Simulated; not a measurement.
# Bands by layer and vacuum level of bilayer T-CoCl2

How far below the vacuum do the levels of bilayer T-CoCl2 lie, and where along the normal do they sit?

Main program and level: unnamed code; DFT, r2SCAN, plane-wave PAW, default files, scalar-relativistic.

## Step 1: The starting structure

Symmetry: P-3m1, No. 164, trigonal system. The conventional cell has a = 3.540 Å, b = 3.540 Å, c = 5.973 Å, α = 90.00°, β = 90.00°, γ = 120.00°. Co has 6 Cl at 2.44 Å nearest. Cl has 3 Co at 2.44 Å nearest. Farther neighbours and most contacts between anions are not listed.

## Step 2: The crystal that the slab is cut from

The crystal itself, as given and without relaxation, is the reference for what the surface changes.

Contents of input.yaml:

```yaml
crystal:
  lattice:
    - [3.5400119547, 0.0, 0.0]
    - [-1.7700059773, 3.0657402824, 0.0]
    - [0.0, 0.0, 5.97250627]
  atoms:
    - { symbol: Co, position: [0.0, 0.0, 0.0], spin: 2.0 }
    - { symbol: Cl, position: [0.3333333333, 0.6666666667, 0.22174488] }
    - { symbol: Cl, position: [0.6666666667, 0.3333333333, 0.77825512] }
magnetization:
  spin_polarized: true
kpoints:
  mp_grid: { grid: [12, 12, 8] }
scf:
  occupations: { method: fermi_dirac, width: 0.05 }
  n_extra_bands: 12
hamiltonian:
  xc: r2scan
  pseudopotentials: { kind: paw }
output:
  forces: true
  stress: true
  efg: { contact_densities: true }
  dos:
    projected: true
    de: 0.05
    e_range: [-30, 12]
    nscf_kmesh: { grid: [18, 18, 10] }
```

Run with:

```console
dft run input.yaml --threads 4 --pin off --max-ram 8192MiB --backend cpu --events-out ev --progress --plain --runs-dir out
```

Numbers of over 12 decimals in the logs are rounded to 6 here.

Log:

```text
scf.n_extra_bands = 12 over 16 filled bands (N_el = 31.0): the run solves 28 bands
Engine: dft, x86_64-unknown-linux-gnu
Pseudopotentials: kind: paw
Pseudopotential: Co, paw, valence charge 17, recommended cutoff 500 eV (meta_gga), Co.paw
Pseudopotential: Cl, paw, valence charge 7, recommended cutoff 500 eV (meta_gga), Cl.paw
Functional definition: r2SCAN
  parameter k0 = 0.174
  parameter k1 = 0.065
  parameter a1 = 4.9479
  exchange = r2scan_x(k0 = k0, k1 = k1, a1 = a1)
  correlation = r2scan_c
Crystal: 3 atoms, lattice volume = 64.818 Å³
Basis set: ecut = 500 eV, 1653 PW (Γ), exchange–correlation on 108×108×180 points (64 copies of the dense FFT grid, shifted against one another)
Bands: 28, of which v1, the nominal top of the filled ones, is band 16 counted from 1 (15 counted from 0)
Symmetry: 12 space group operations
Space group: P-3m1 (ITA 164), of the structure as read, at distance tolerance 4.0e-5 Å
Magnetic group: BNS 164.85 (UNI 1315), of the structure as read, at distance tolerance 4.0e-5 Å
k-points: 131 of 1152
Non-local potential: Co, projectors of the file, l = 0: 3, l = 1: 2, l = 2: 3, l = 3: 1
Non-local potential: Cl, projectors of the file, l = 0: 2, l = 1: 2, l = 2: 2
PAW form: soft (Blöchl's): semilocal exchange-correlation on the pseudo side does not see the compensation charge
PAW frozen core: Co, regenerated for the run's functional (the file was generated under x = pbe(κ = 0.804, μ = 0.219515), c = pbe(β = 0.066725))
PAW frozen core: Cl, regenerated for the run's functional (the file was generated under x = pbe(κ = 0.804, μ = 0.219515), c = pbe(β = 0.066725))
PAW one-centre angular grid: Co, 590 points (default); XC on 160 Gauss nodes
PAW one-centre angular grid: Cl, 302 points (default); XC on 160 Gauss nodes
Initial density: superposition of atomic densities (chi_scale 0.1, normalization cell, long waves kept (reshape's long-wave potential 0.26 eV rms))
Starting moments: Σ|m| = 2 μB on 1 of 3 sites
Initial wavefunctions: pseudopotential atomic-orbital guess
Functional: x = r2scan, c = r2scan; τ floored in thin density (d = 2e-4 eV/Å³)
SCF iter   1: F=—  HF=-7301.737706 eV  |F-HF|=—  |Δ(HF+E_count)|=         —  Δρ=1.22e-1 (↑9.77e-2 ↓1.22e-1)  dr2=3.18e1  dr2_τ=6.66e-2  dr2_m=1.66e-1  M=1.793 μB ∫|m|=1.806 μB  β_m=1.00  ethr=3.10e-3  ⟨swp⟩=6.0  Hψ=35814  notcnv=0  defer=100
Mixer restart at iter 1: flushing history
preconditioner: auto → Kerker (q_TF=auto, 2.413 Å⁻¹)  [metal: Δε(μ)=0.001 eV  Ē_g=15.370 eV  σ=0.050 eV  W_gap=0.00  n_scr=22 (ndim 8)  ℏωp=22.1 eV  f_vac=0.125  D(μ)=7.56/eV (n_scr^D=98)]
spin=Collinear: Kerker preconditioning applied to the charge; magnetization (m = ρ↑ − ρ↓) channel mixes plain (no charge-response kernel on spin).
SCF iter   2: F=—  HF=-7301.468679 eV  |F-HF|=—  |Δ(HF+E_count)|=   2.69e-1  Δρ=4.66e-2 (↑4.66e-2 ↓2.63e-2)  dr2=5.18e0  dr2_τ=5.83e-2  dr2_m=2.70e-1  M=2.248 μB ∫|m|=2.286 μB  β_m=0.68  ethr=3.10e-3  ⟨swp⟩=3.0  Hψ=17669  notcnv=0  defer=1117  κ⁻¹=1.0e0(r=1)
SCF iter   3: F=—  HF=-7301.140563 eV  |F-HF|=—  |Δ(HF+E_count)|=   3.28e-1  Δρ=2.58e-2 (↑2.24e-2 ↓2.58e-2)  dr2=1.51e0  dr2_τ=1.63e-2  dr2_m=1.47e-1  M=2.504 μB ∫|m|=2.558 μB  β_m=1.00  ethr=3.10e-3  ⟨swp⟩=2.7  Hψ=11942  notcnv=0  defer=1389  κ⁻¹=2.5e-2(r=2)
SCF iter   4: F=—  HF=-7301.000385 eV  |F-HF|=—  |Δ(HF+E_count)|=   1.40e-1  Δρ=2.74e-2 (↑1.25e-2 ↓2.74e-2)  dr2=4.81e-1  dr2_τ=6.95e-3  dr2_m=9.64e-2  M=2.956 μB ∫|m|=3.001 μB  β_m=1.00  ethr=3.10e-3  ⟨swp⟩=2.2  Hψ=12223  notcnv=0  defer=1365  κ⁻¹=6.8e-3(r=3)
SCF iter   5: F=—  HF=-7301.433369 eV  |F-HF|=—  |Δ(HF+E_count)|=   4.33e-1  Δρ=1.47e-2 (↑1.47e-2 ↓7.17e-3)  dr2=2.32e-1  dr2_τ=2.77e-3  dr2_m=2.83e-2  M=3.000 μB ∫|m|=3.050 μB  β_m=1.00  ethr=1.55e-3  ⟨swp⟩=2.2  Hψ=13470  notcnv=0  defer=1341  κ⁻¹=4.6e-3(r=4)
SCF iter   6: F=—  HF=-7301.604714 eV  |F-HF|=—  |Δ(HF+E_count)|=         —  Δρ=8.53e-3 (↑5.11e-3 ↓8.53e-3)  dr2=1.34e-1  dr2_τ=3.37e-4  dr2_m=3.96e-3  M=3.000 μB ∫|m|=3.048 μB  β_m=1.00  ethr=7.47e-4  ⟨swp⟩=2.0  Hψ=9738  notcnv=0  defer=1333
Mixer restart at iter 6: flushing history
SCF iter   7: F=—  HF=-7301.630826 eV  |F-HF|=—  |Δ(HF+E_count)|=   2.61e-2  Δρ=6.05e-3 (↑4.94e-3 ↓6.05e-3)  dr2=1.02e-1  dr2_τ=3.94e-4  dr2_m=3.73e-4  M=3.000 μB ∫|m|=3.048 μB  β_m=1.00  ethr=4.34e-4  ⟨swp⟩=1.5  Hψ=8485  notcnv=0  defer=1333  κ⁻¹=1.0e0(r=1)
SCF iter   8: F=—  HF=-7301.655571 eV  |F-HF|=—  |Δ(HF+E_count)|=   2.47e-2  Δρ=2.20e-3 (↑2.20e-3 ↓2.20e-3)  dr2=1.79e-2  dr2_τ=1.03e-4  dr2_m=1.54e-4  M=3.000 μB ∫|m|=3.048 μB  β_m=1.00  ethr=3.28e-4  ⟨swp⟩=2.5  Hψ=12343  notcnv=0  defer=1333  κ⁻¹=3.8e-2(r=2)
[...]
SCF iter  12: F=—  HF=-7301.660049 eV  |F-HF|=—  |Δ(HF+E_count)|=   2.47e-4  Δρ=7.30e-4 (↑6.08e-4 ↓7.30e-4)  dr2=9.97e-4  dr2_τ=8.22e-6  dr2_m=1.27e-5  M=3.000 μB ∫|m|=3.049 μB  β_m=1.00  ethr=7.58e-6  ⟨swp⟩=1.5  Hψ=7737  notcnv=0  defer=1331  κ⁻¹=2.6e-4(r=6)
SCF iter  13: F=—  HF=-7301.660893 eV  |F-HF|=—  |Δ(HF+E_count)|=   8.44e-4  Δρ=3.05e-4 (↑2.93e-4 ↓3.05e-4)  dr2=7.73e-5  dr2_τ=1.54e-6  dr2_m=2.02e-6  M=3.000 μB ∫|m|=3.049 μB  β_m=1.00  ethr=3.21e-6  ⟨swp⟩=2.0  Hψ=10686  notcnv=0  defer=1331  κ⁻¹=1.3e-4(r=7)
SCF iter  14: F=—  HF=-7301.660968 eV  |F-HF|=—  |Δ(HF+E_count)|=   7.57e-5  Δρ=1.91e-4 (↑1.74e-4 ↓1.91e-4)  dr2=4.31e-5  dr2_τ=6.60e-7  dr2_m=5.00e-7  M=3.000 μB ∫|m|=3.049 μB  β_m=1.00  ethr=2.49e-7  ⟨swp⟩=2.8  Hψ=11268  notcnv=0  defer=1331  κ⁻¹=4.0e-5(r=8)
SCF iter  15: F=—  HF=-7301.660979 eV  |F-HF|=—  |Δ(HF+E_count)|=   1.07e-5  Δρ=1.24e-4 (↑8.58e-5 ↓1.24e-4)  dr2=9.80e-6  dr2_τ=3.40e-7  dr2_m=3.65e-7  M=3.000 μB ∫|m|=3.050 μB  β_m=1.00  ethr=1.39e-7  ⟨swp⟩=2.3  Hψ=11371  notcnv=0  defer=1331  κ⁻¹=1.9e-5(r=8)
SCF iter  16: F=—  HF=-7301.660988 eV  |F-HF|=—  |Δ(HF+E_count)|=   8.78e-6  Δρ=7.87e-5 (↑6.30e-5 ↓7.87e-5)  dr2=4.10e-6  dr2_τ=1.36e-7  dr2_m=5.60e-8  M=3.000 μB ∫|m|=3.049 μB  β_m=1.00  ethr=3.16e-8  ⟨swp⟩=1.9  Hψ=9677  notcnv=0  defer=1331  κ⁻¹=4.8e-5(r=8)
SCF iter  17: F=—  HF=-7301.660994 eV  |F-HF|=—  |Δ(HF+E_count)|=   5.87e-6  Δρ=2.53e-5 (↑2.04e-5 ↓2.53e-5)  dr2=5.55e-7  dr2_τ=1.06e-8  dr2_m=6.05e-8  M=3.000 μB ∫|m|=3.049 μB  β_m=1.00  ethr=1.32e-8  ⟨swp⟩=2.0  Hψ=11245  notcnv=0  defer=1331  κ⁻¹=2.2e-5(r=8)
SCF iter  18: F=—  HF=-7301.660994 eV  |F-HF|=—  |Δ(HF+E_count)|=   2.76e-7  Δρ=8.37e-6 (↑7.68e-6 ↓8.37e-6)  dr2=5.91e-8  dr2_τ=4.85e-9  dr2_m=1.25e-9  M=3.000 μB ∫|m|=3.049 μB  β_m=1.00  ethr=1.79e-9  ⟨swp⟩=2.2  Hψ=11452  notcnv=0  defer=1331  κ⁻¹=3.8e-6(r=8)
SCF iter  19: F=-7301.660994 eV  HF=-7301.660994 eV  |F-HF|=3.18e-8  |Δ(HF+E_count)|=   8.26e-8  Δρ=7.22e-6 (↑5.17e-6 ↓7.22e-6)  dr2=3.64e-8  dr2_τ=2.17e-9  dr2_m=2.01e-9  M=3.000 μB ∫|m|=3.049 μB  ethr=1.91e-10  ⟨swp⟩=8.2  Hψ=37953  notcnv=0
SCF 1 converged in 19 iterations: F = -7301.660994 eV  dr2 = 3.64e-8
  greatest PAW one-centre occupation: 1.007 electrons in one spin orbital (limit 2), on the Co atom at site 0 (counted from 0), in its partial waves of l = 1
Symmetry: 4 space group operations
k-points: 320 of 1152
Initial density: read from a saved state, or passed on in memory by an earlier SCF of this step, an earlier step, the calling program or the single point that the run made first
Starting moments: Σ|m| = 2 μB on 1 of 3 sites; this step starts from the density that it was given
iter 1 solved again at ethr=1.07e-10 eV; its pass at ethr=3.23e-6 eV (dr2=3.31e-8 eV) is discarded
SCF iter   1: F=—  HF=-7301.660994 eV  |F-HF|=—  |Δ(HF+E_count)|=         —  Δρ=7.23e-6 (↑5.17e-6 ↓7.23e-6)  dr2=3.64e-8  dr2_τ=2.17e-9  dr2_m=2.02e-9  M=3.000 μB ∫|m|=3.049 μB  ethr=1.07e-10  ⟨swp⟩=1.0  Hψ=193137  notcnv=0
preconditioner: auto → Resta (q_TF=auto, 2.413 Å⁻¹)  ε∞=3.1  [insulator: Δε(μ)=1.534 eV  Ē_g=15.393 eV  σ=0.050 eV  W_gap=1.00  n_scr=22 (ndim 8)  ℏωp=22.1 eV  f_vac=0.157  D(μ)=0.00/eV (n_scr^D=0)  ε∞_Penn≈3.1]
spin=Collinear: Resta preconditioning applied to the charge; magnetization (m = ρ↑ − ρ↓) channel mixes plain (no charge-response kernel on spin).
an SCF along what the orbitals of the run's state read of its open shells (or to have them read: on a GPU, or by another smearing), with 8 of the crystal's symmetry operations given up (320 k-points in place of 131), reached no lower state that the run goes on to. This is no proof of a minimum
this state was not tested for a lower state beside it, because the mixer in use, unlike msr1, does not test its closes by its own steps (another_mixer; see scf.mixing.algorithm and scf.lower_state_search)
NSCF: frozen V_eff on 330 k-points
SCF converged after 19 iterations
Magnetization: 3.0000 μB (17.0000 up, 14.0000 down)
Absolute magnetization: 3.0469 μB (∫|ρ↑−ρ↓|, with the PAW one-centre terms)
Spin contamination: 0.0062 ħ² per cell (⟨S²⟩ above its minimum at these occupations)
Per-site moments (μB) at R_I (Å): [(2.606524, 1.004604), (0.142177, 1.004604), (0.142177, 1.004604)]
Free energy (F): -7301.660994 eV
Harris-Foulkes:  -7301.660994 eV  (|F-HF|=3.18e-8)
Internal energy: -7301.660994 eV  (E = F + TS)
E sigma→0 (E₀):  -7301.660994 eV
Entropy (-TS):   -0.000000 eV (-0.000 meV/atom)
Fermi energy:    5.191608 eV
--- Per-component energies (eV) ---
  E_band       = -533.401329
  E_kinetic    = 763.983770
  E_local      = -5581.364358  (includes V_loc(G=0)·N_el)
  E_nonlocal   = 525.230141
  E_hartree    = 2363.059836
  E_xc         = -361.454217
  E_vxc        = -491.914434  (∫ρ·V_xc dr)
  E_paw        = -2861.605447  (= ΣΔE_a)
  E_vpaw       = -503.321414  (= ΣTr[D̂ρ^β])
  E_aug_tail   = 0.000106  (compensation charges beyond the density's cutoff)
  E_vtau       = 27.855178  (kinetic-family band-sum trace: ∫τ·v_τ [+ j·A + Jᵃ·Aᵃ] dr)
  E_ewald      = -2148.942806
  E_core_change = -0.568020  (= ΣΔE_core)
  E_smearing   = -0.000000  (= −TS)
  E_closure    = 0.000000  (closes the sum)
  Σ components = -7301.660994   (vs F -7301.660994, Δ=0.00e0)
--- Forces (eV/Å), atoms counted from 1 ---
  atom   1  Co    -0.00000000     0.00000000     0.00000000
  atom   2  Cl    -0.00000000     0.00000000    -0.00909066
  atom   3  Cl     0.00000000    -0.00000000     0.00909066
  max |Σ_I F_I| component: 2.78e-17 eV/Å
--- Stress (GPa, compression-positive) ---
        0.221094       0.000000      -0.000000
        0.000000       0.221094       0.000000
       -0.000000       0.000000      -0.014947
  P = ⅓ Tr σ = 0.1424 GPa (1.424 kbar)
--- PAW observables at the nuclei: V_zz in 10²¹ V/m², potentials from the cell's mean, atoms counted from 1 ---
  atom   1  Co V_zz =    +9.744087   η = 0.0000   by run symmetry: allowed
            electrostatic potential = -3379.082687 V   contact ρ = 114561.196947 e/Å³   contact ρ_s (e/Å³): all electrons -2.248101, valence +4.823589
  atom   2  Cl V_zz =    -2.074244   η = 0.0000   by run symmetry: allowed
            electrostatic potential = -1773.841139 V   contact ρ = 24061.593396 e/Å³   contact ρ_s (e/Å³): all electrons +1.400567, valence +1.266344
  atom   3  Cl V_zz =    -2.074244   η = 0.0000   by run symmetry: allowed
            electrostatic potential = -1773.841139 V   contact ρ = 24061.593396 e/Å³   contact ρ_s (e/Å³): all electrons +1.400567, valence +1.266344
--- Band table (eV; the first three rows and the last of 262) ---
  k-point 0 ↑: bands = [... 12 lower, 2.6545, 2.6545, 2.7768, 4.0308, 4.0308, 9.3089, 10.8710, 14.0495, ... 8 higher]
  k-point 1 ↑: bands = [... 12 lower, 2.6479, 2.6479, 2.6621, 4.0380, 4.0380, 9.4499, 10.8860, 14.0307, ... 8 higher]
  k-point 2 ↑: bands = [... 12 lower, 2.3727, 2.6320, 2.6320, 4.0550, 4.0550, 9.8085, 10.9181, 13.9871, ... 8 higher]
  k-point 130 ↓: bands = [... 12 lower, 4.3134, 4.3134, 5.9653, 7.1851, 7.1851, 12.1201, 13.2478, 13.2478, ... 8 higher]
```

The job ended after 54 s (4 threads of AMD EPYC 7B13 (Zen 3), shared host; peak memory 2.2 GiB).

In the SCF lines HF is the Harris–Foulkes energy and dr2 the Hartree energy of the density residual, in eV; the loop may stop once dr2 is under the threshold and the program's other checks hold. Hψ counts applications of the Hamiltonian.

Numbers from this step:

- free energy: -7301.6610 eV
- Fermi energy: 5.192 eV
- gap by band count: 1.534 eV
- magnetization: 3.000 μB
- absolute magnetization: 3.047 μB
- site moments: 2.607, 0.1422, 0.1422 μB
- symmetry operations: 12
- pressure: 0.1424 GPa
- zero of energy: Fermi level
- share of occupied states in no projected shell: 0.0067 of the occupied states in the window
- DOS at the Fermi level: 0 states/eV/cell

Maxima picked by a test of local sharpness, so broad peaks and shoulders can be missing; peaks within 0.45 eV of a curve's cut are left out. Valence peaks, by row:

```tsv
photon energy (eV)	binding energy (eV)	height (% of the maximum within 13 eV)	main shell	its share (%)
21.2	5.2	68.95	Cl 3p	88.15
21.2	3.7	100	Cl 3p	92.16
21.2	2.7	55.11	Cl 3p	77.07
21.2	1.4	54.86	Cl 3p	78.22
150	15.95	18.13	Cl 3s	90.63
150	5.25	65.18	Co 3d	71.11
150	3.7	72.24	Co 3d	60.66
150	2.65	84.33	Co 3d	84.51
150	1.25	100	Co 3d	89.37
150	0.9	86.08	Co 3d	95.99
250	15.95	24.19	Cl 3s	92.88
250	5.25	67.76	Co 3d	66.86
250	3.7	76.6	Co 3d	55.92
250	2.65	85.18	Co 3d	81.77
250	1.25	100	Co 3d	87.35
250	0.9	84.88	Co 3d	95.16
1487	15.95	148	Cl 3s	98.44
1487	5.2	81.65	Cl 3p	54.89
1487	3.7	100	Cl 3p	67.96
1487	2.65	81.71	Co 3d	60.51
1487	1.3	89.24	Co 3d	66.97
1487	0.9	65.91	Co 3d	86.98
5415	15.95	536	Cl 3s	98.93
5415	5.5	86.6	Cl 3p	55.58
5415	5.25	88.83	Cl 3p	57.38
5415	3.7	100	Cl 3p	78.73
5415	2.7	65.31	Cl 3p	55.55
5415	1.3	67.25	Cl 3p	48.71
```

Recipe: projected DOS times atomic cross section and asymmetry factor (unpolarised light, 54.7° from the beam), occupied states only, Fermi edge at 77 K, a Lorentzian width of 0.1 eV growing by 0.03 eV per eV of binding energy, and a resolution of 0.15 eV. Curves are cut 10 eV under the photon energy, above any shell that the free atom's threshold puts out of reach, or at the lower edge of the window: 11.2 eV at 21.2 eV, 18.6 eV at 150 eV, 18.6 eV at 250 eV, 18.6 eV at 1486.7 eV and 18.6 eV at 5414.7 eV. Matrix elements of the solid and inelastic losses aren't modelled, nor non-dipole terms, which matter above 3 keV.

How the area divides among the shells (%):

```tsv
shell	21.2 eV	150 eV	250 eV	1486.7 eV	5414.7 eV
Co 4s	0.0	0.2	0.2	1.4	3.6
Co 3d	14.5	70.4	65.4	29.3	7.6
Cl 3s	0.0	6.9	9.0	36.8	69.3
Cl 3p	85.4	22.5	25.3	32.4	19.4
```

This run is spin-polarised, with a net moment of 3.00 μB a cell.

(Continued in part 2 of 3.)

[Logs are printed without paths, hosts, clocks, repeated set-up lines and the standing remarks that a program may print on its own settings, such as how far it seeks lower states.]

[Hosts, paths, dates, database ids (printed as entryN), source tags and the programs' standing remarks are cut or masked in the printed files.]

[Maps of the electrostatic potential energy from the program leave out the sawtooth potential of an applied field or a dipole correction, so their vacuum need not be flat; work functions include it.]
